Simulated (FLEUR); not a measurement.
# Sm2SeO2: parallel and opposed starts, part 2 of 3

A self-consistent run ends on one state, which hangs on the start. Several orders of Sm2SeO2 are started in FLEUR and their energies compared.

FLEUR MaX-R8.1; PBE with U = 6.7 eV, J = 0.7 eV on Sm f; all-electron FLAPW, Dirac cores, scalar-relativistic bands.

So far. Step 2 (Order 1, typed as ferro ++): After 43 cycles the largest moment stands at 5.01 μB.

### Step 3. Order 2, typed as antiferro +-

Reversing part of the moments tests the sign of the couplings between them.

File inp.xml:

```
<?xml version="1.0" encoding="UTF-8" standalone="no"?>
<fleurInput fleurInputVersion="0.39">
   <comment>
      Sm2SeO2
   </comment>
   <calculationSetup>
      <cutoffs Kmax="3.95" Gmax="11.9" GmaxXC="11.9" numbands="0"/>
      <scfLoop itmax="130" minDistance="0.0001" maxIterBroyd="15" imix="Anderson" alpha="0.05" precondParam="0.0" spinf="2.0" sdNocoIR="T"/>
      <coreElectrons ctail="T" frcor="F" kcrel="0" coretail_lmax="0"/>
      <xcFunctional name="pbe" relativisticCorrections="F"/>
      <magnetism jspins="2"/>
      <soc l_soc="F" theta="0.0" phi="0.0" spav="F"/>
      <expertModes spex="0" secvar="F"/>
      <geometryOptimization l_f="F" forcealpha="1.0" forcemix="BFGS" epsdisp="0.00001" epsforce="0.00001"/>
      <ldaU l_linMix="F" mixParam="0.05" spinf="1.0"/>
   </calculationSetup>
   <cell>
      <bzIntegration valenceElectrons="60.0" mode="hist" fermiSmearingEnergy="0.00183747">
         <kPointListSelection listName="default-1"/>
         <xi:include xmlns:xi="http://www.w3.org/2001/XInclude" href="kpts.xml"> </xi:include>
      </bzIntegration>
      <xi:include xmlns:xi="http://www.w3.org/2001/XInclude" href="sym.xml"> </xi:include>
      <bulkLattice scale="1.0">
         <bravaisMatrix>
            <row-1>    7.4001675039147026     0.0000000000000000     0.0000000000000000</row-1>
            <row-2>   -3.7000837519667997     6.4087330506479416     0.0000000000000000</row-2>
            <row-3>    0.0000000000000000     0.0000000000000000    13.0617869732351988</row-3>
         </bravaisMatrix>
      </bulkLattice>
   </cell>
   <atomSpecies>
      <species name="Samarium (5.002" element="Sm" atomicNumber="62">
         <mtSphere radius="2.69" gridPoints="889" logIncrement="0.015"/>
         <atomicCutoffs lmax="10" lnonsphr="8"/>
         <electronConfig flipSpins="F">
            <coreConfig>(1s1/2) (2s1/2) (2p1/2) (2p3/2) (3s1/2) (3p1/2) (3p3/2) (4s1/2) (3d3/2) (3d5/2) (4p1/2) (4p3/2) (4d3/2) (4d5/2)</coreConfig>
            <valenceConfig>(5s1/2) (5p1/2) (5p3/2) (6s1/2) (4f5/2) (4f7/2)</valenceConfig>
            <stateOccupation state="(4f5/2)" spinUp="2.0724285714286" spinDown="0.499"/>
            <stateOccupation state="(4f7/2)" spinUp="3.4285714285714" spinDown="0.0"/>
         </electronConfig>
         <energyParameters s="6" p="6" d="5" f="4"/>
         <ldaU l="3" U="6.7" J="0.7" l_amf="F"/>
         <lo type="SCLO" l="0" n="5" eDeriv="0"/>
         <lo type="SCLO" l="1" n="5" eDeriv="0"/>
      </species>
      <species name="Samarium (-5.002" element="Sm" atomicNumber="62">
         <mtSphere radius="2.69" gridPoints="889" logIncrement="0.015"/>
         <atomicCutoffs lmax="10" lnonsphr="8"/>
         <electronConfig flipSpins="F">
            <coreConfig>(1s1/2) (2s1/2) (2p1/2) (2p3/2) (3s1/2) (3p1/2) (3p3/2) (4s1/2) (3d3/2) (3d5/2) (4p1/2) (4p3/2) (4d3/2) (4d5/2)</coreConfig>
            <valenceConfig>(5s1/2) (5p1/2) (5p3/2) (6s1/2) (4f5/2) (4f7/2)</valenceConfig>
            <stateOccupation state="(4f5/2)" spinUp="0.499" spinDown="2.0724285714286"/>
            <stateOccupation state="(4f7/2)" spinUp="0.0" spinDown="3.4285714285714"/>
         </electronConfig>
         <energyParameters s="6" p="6" d="5" f="4"/>
         <ldaU l="3" U="6.7" J="0.7" l_amf="F"/>
         <lo type="SCLO" l="0" n="5" eDeriv="0"/>
         <lo type="SCLO" l="1" n="5" eDeriv="0"/>
      </species>
      <species name="Selenium (Se)" element="Se" atomicNumber="34">
         <mtSphere radius="2.8" gridPoints="925" logIncrement="0.014"/>
         <atomicCutoffs lmax="10" lnonsphr="8"/>
         <electronConfig flipSpins="F">
            <coreConfig>(1s1/2) (2s1/2) (2p1/2) (2p3/2) (3s1/2) (3p1/2) (3p3/2)</coreConfig>
            <valenceConfig>(4s1/2) (3d3/2) (3d5/2) (4p1/2) (4p3/2)</valenceConfig>
            <stateOccupation state="(4p1/2)" spinUp="0.666667" spinDown="0.666667"/>
            <stateOccupation state="(4p3/2)" spinUp="1.333333" spinDown="1.333333"/>
         </electronConfig>
         <energyParameters s="4" p="4" d="3" f="4"/>
      </species>
      <species name="Oxygen (O)" element="O" atomicNumber="8">
         <mtSphere radius="1.52" gridPoints="503" logIncrement="0.021"/>
         <atomicCutoffs lmax="6" lnonsphr="4"/>
         <electronConfig flipSpins="F">
            <coreConfig>(1s1/2)</coreConfig>
            <valenceConfig>(2s1/2) (2p1/2) (2p3/2)</valenceConfig>
            <stateOccupation state="(2p1/2)" spinUp="0.666667" spinDown="0.666667"/>
            <stateOccupation state="(2p3/2)" spinUp="1.333333" spinDown="1.333333"/>
         </electronConfig>
         <energyParameters s="2" p="2" d="3" f="4"/>
      </species>
   </atomSpecies>
   <atomGroups>
      <atomGroup species="Samarium (5.002">
         <relPos label="                   1">1.000/3.000 -1.000/3.000 .2900000000</relPos>
         <force calculate="T" relaxXYZ="TTT"/>
      </atomGroup>
      <atomGroup species="Samarium (-5.002">
         <relPos label="                   2">-1.000/3.000 1.000/3.000 -.2900000000</relPos>
         <force calculate="T" relaxXYZ="TTT"/>
      </atomGroup>
      <atomGroup species="Selenium (Se)">
         <relPos label="                   3">.0000000000 .0000000000 .0000000000</relPos>
         <force calculate="T" relaxXYZ="TTT"/>
      </atomGroup>
      <atomGroup species="Oxygen (O)">
         <relPos label="                   4">1.000/3.000 -1.000/3.000 -.3800000000</relPos>
         <force calculate="T" relaxXYZ="TTT"/>
      </atomGroup>
      <atomGroup species="Oxygen (O)">
         <relPos label="                   5">-1.000/3.000 1.000/3.000 .3800000000</relPos>
         <force calculate="T" relaxXYZ="TTT"/>
      </atomGroup>
   </atomGroups>
   <output dos="F" band="F" slice="F">
      <bandDOS minEnergy="-.5*Htr" maxEnergy="0.5*Htr" sigma="0.015" storeEVData="T"/>
      <plotting iplot="0" polar="F">
         <plot TwoD="T" vec1="  1.0  0.0  0.0" vec2="  0.0  1.0  0.0" vec3="  0.0  0.0  1.0" zero="  0.0  0.0  0.0" file="plot"/>
      </plotting>
      <moessbauerParams electricFieldGradient="F" isomerShift="F" coreHyperfine="F" valenceHyperfine="F"/>
   </output>
</fleurInput>
```

File crystal.txt:

```
Sm2SeO2
&input film=F cartesian=F /
3.91599999999  0.00000000000  0.00000000000
-1.95800000000  3.39135548121  0.00000000000
0.00000000000  0.00000000000  6.91200000000
1.8897261246
1.0 1.0 1.0

5
62 0.33333333333  0.66666666667  0.29000000000 : 5.002
62 0.66666666667  0.33333333333  0.71000000000 : -5.002
34 0.00000000000  0.00000000000  0.00000000000
8 0.33333333333  0.66666666667  0.62000000000
8 0.66666666667  0.33333333333  0.38000000000

&kpt div1=6 div2=6 div3=6 gamma=T /
```

Started as:

```
> OMP_NUM_THREADS=1 inpgen -f crystal.txt > inpgen.log  # inp.xml is then edited as shown
> OMP_NUM_THREADS=1 mpirun -n 4 fleur_MPI > fleur.log
```

Output:

```text
[banner, memory and clock lines left out]
Welcome to FLEUR        (www.flapw.de)
      MaX-Release 8.1          (www.max-centre.eu)

 ========== k-point set info ==========
 Selected k-point list: default-1
 k-point list type: mesh
 0 x 0 x 0
 Number of k points: 36

 ------------Calculation Setup---------------------------
 Number of PE/node        :            4
 Number of OMP-threads    :            1
 k-points in parallel     :            4
 pe's per k-point         :            1
 No of k-point loops      :            9
 Eigenvalue solver        :       lapack
 Number of basis functions:          689
 Approximate size of matrices (H+S) per k-point:         0.014 GB
 Iteration:     1   Distance:      34.25517843 me/bohr^3
 Iteration:     2   Distance:      29.58828098 me/bohr^3
 Iteration:     3   Distance:      60.91510923 me/bohr^3
 Iteration:     4   Distance:      68.93128168 me/bohr^3
 Invalid elements in DFT+U matrix after mixing:
 Reset of history
 Iteration:     5   Distance:      69.45348784 me/bohr^3
 Iteration:     6   Distance:      25.51308938 me/bohr^3
 Iteration:     7   Distance:      23.07535829 me/bohr^3
 Invalid elements in DFT+U matrix after mixing:
 Reset of history
 Iteration:     8   Distance:      22.64027911 me/bohr^3
 Iteration:     9   Distance:      20.09765518 me/bohr^3
 Iteration:    10   Distance:      18.98102235 me/bohr^3
 Invalid elements in DFT+U matrix after mixing:
 Reset of history
[... 68 iterations left out ...]
 Iteration:    79   Distance:       0.00060105 me/bohr^3
 Iteration:    80   Distance:       0.00103255 me/bohr^3
 Iteration:    81   Distance:       0.00074734 me/bohr^3
 Iteration:    82   Distance:       0.00032626 me/bohr^3
 Iteration:    83   Distance:       0.00032586 me/bohr^3
 Iteration:    84   Distance:       0.00034136 me/bohr^3
 Iteration:    85   Distance:       0.00031243 me/bohr^3
 Iteration:    86   Distance:       0.00026577 me/bohr^3
 Iteration:    87   Distance:       0.00011801 me/bohr^3
 Iteration:    88   Distance:       0.00006412 me/bohr^3

 ********************************************************************
 Run finished successfully
 Stop message:
   all done
 ********************************************************************

--- out.xml (last complete iteration) ---
<iteration numberForCurrentRun="   88" overallNumber="   88">
         [... left out ...]
         <bandgap value="1.2505194546" units="eV"/>
         <sumValenceSingleParticleEnergies value="-18.6917087369" units="Htr"/>
         <FermiEnergy value="0.3138658039" units="Htr"/>
         <valenceDensity>
            <mtCharges spin="1">
               <mtCharge atomType="1" total="9.4124579" s="1.0486797" p="2.9438573" d="0.3702498" f="5.0339357"/>
               <mtCharge atomType="2" total="4.3930188" s="1.0422711" p="2.9221209" d="0.3212065" f="0.0916387"/>
               <mtCharge atomType="3" total="7.8629143" s="0.8958536" p="1.9490034" d="5.0076277" f="0.0073069"/>
               <mtCharge atomType="4" total="2.4690992" s="0.7600835" p="1.7060880" d="0.0025040" f="0.0003604"/>
               <mtCharge atomType="5" total="2.4537399" s="0.7584027" p="1.6919349" d="0.0028908" f="0.0004333"/>
            </mtCharges>
            <mtCharges spin="2">
               <mtCharge atomType="1" total="4.3930188" s="1.0422711" p="2.9221209" d="0.3212065" f="0.0916387"/>
               <mtCharge atomType="2" total="9.4124580" s="1.0486797" p="2.9438573" d="0.3702499" f="5.0339358"/>
               <mtCharge atomType="3" total="7.8629143" s="0.8958536" p="1.9490034" d="5.0076277" f="0.0073069"/>
               <mtCharge atomType="4" total="2.4537402" s="0.7584027" p="1.6919351" d="0.0028908" f="0.0004333"/>
               <mtCharge atomType="5" total="2.4690990" s="0.7600835" p="1.7060878" d="0.0025040" f="0.0003604"/>
            </mtCharges>
            <spinDependentCharge spin="1" total="30.0000000" interstitial="3.4087698" mtSpheres="26.5912302"/>
            <spinDependentCharge spin="2" total="30.0000000" interstitial="3.4087698" mtSpheres="26.5912302"/>
            <totalCharge value="60.0000000000"/>
         </valenceDensity>
         [... left out ...]
         <magneticMomentsInMTSpheres units="muBohr">
            <globalMagMoment atomType="1" vec="0.00000   0.00000   5.01944"/>
            <localMagMoment atomType="1" vec="0.00000   0.00000   5.01944"/>
            <globalMagMoment atomType="2" vec="0.00000   0.00000  -5.01944"/>
            <localMagMoment atomType="2" vec="0.00000   0.00000  -5.01944"/>
            <globalMagMoment atomType="3" vec="0.00000   0.00000   0.00000"/>
            <localMagMoment atomType="3" vec="0.00000   0.00000   0.00000"/>
            <globalMagMoment atomType="4" vec="0.00000   0.00000   0.01536"/>
            <localMagMoment atomType="4" vec="0.00000   0.00000   0.01536"/>
            <globalMagMoment atomType="5" vec="0.00000   0.00000  -0.01536"/>
            <localMagMoment atomType="5" vec="0.00000   0.00000  -0.01536"/>
         </magneticMomentsInMTSpheres>
         [... left out ...]
         <totalEnergy value="   -23450.5203023669" units="Htr">
            <sumOfEigenvalues value="   -14330.8036623701">
               <coreElectrons value="-14312.1119536332"/>
               <valenceElectrons value="-18.6917087369"/>
            </sumOfEigenvalues>
            <densityCoulombPotentialIntegral value="-38844.2752139720"/>
            <densityEffectivePotentialIntegral value="-39599.2874567571"/>
            <chargeDenXCDenIntegral value="-578.3930900025"/>
            <FockExchangeEnergyValence value="0.0000000000"/>
            <FockExchangeEnergyCore value="0.0000000000"/>
         [... left out ...]
            <dftUCorrection value="-1.1087620762"/>
            <tkbTimesEntropy value="0.0000000000"/>
            <freeEnergy value="-23450.5203023669"/>
            <extrapolationTo0K value="-23450.5203023669"/>
         </totalEnergy>
         [... left out ...]
         <ldaUDensityMatrixConvergence>
            <distance spin="1" distance="0.000002"/>
            <distance spin="2" distance="0.000002"/>
         </ldaUDensityMatrixConvergence>
         <densityConvergence units="me/bohr^3">
            <chargeDensity spin="1" distance="0.0000469661"/>
            <chargeDensity spin="2" distance="0.0000419881"/>
            <overallChargeDensity distance="0.0000618522"/>
            <spinDensity distance="0.0000641243"/>
         </densityConvergence>
      </iteration>
```

Wall time 6.4 min (4 MPI ranks of Intel Xeon 6975P-C (Granite Rapids), shared host); peak memory 0.54 GiB.

Spin moment in the muffin-tin sphere by atom:

```csv
atom,spin moment in the muffin-tin sphere (μB)
Sm1,5.02
Sm2,-5.02
Se3,0.00
O4,0.02
O5,-0.02
```

Numbers from this step:

| Property | Result |
| --- | --- |
| free energy | -638121.1656 eV |
| program's band gap on this mesh (in a metal only a level spacing) | 1.251 eV |
| magnetization | 0 μB |
| final state | antiferromagnetic |

It lies 1.95 meV a seeded atom under the first start, and its largest moment is 5.02 μB against 5.01 μB.

### Step 4. Energies of the orders

Free energies are divided by the number of seeded atoms.

Orders:

```csv
start,final state,typed order kept,energy over the lowest (meV a seeded atom),largest sphere moment (μB),net moment (μB a primitive cell),mesh matched,CPU time (s)
ferro ++,ferromagnetic,yes,1.952,5.012,10,yes,399.5
antiferro +-,antiferromagnetic,yes,0,5.019,0,yes,1546
```

(Part 2 of 3 ends here.)

[Logs and program files are shortened in this print: banners, set-up blocks, solver, clock and traceback lines can be left out without a mark of their own.]

[Logs are printed without paths, hosts, clocks, repeated set-up lines and the standing remarks that a program may print on its own settings, such as how far it seeks lower states.]

[Hosts, paths, dates, database ids (printed as entryN), source tags and the programs' standing remarks are cut or masked in the printed files.]

[Where a cell is said to come from a database of computed structures, the database is the Materials Project.]
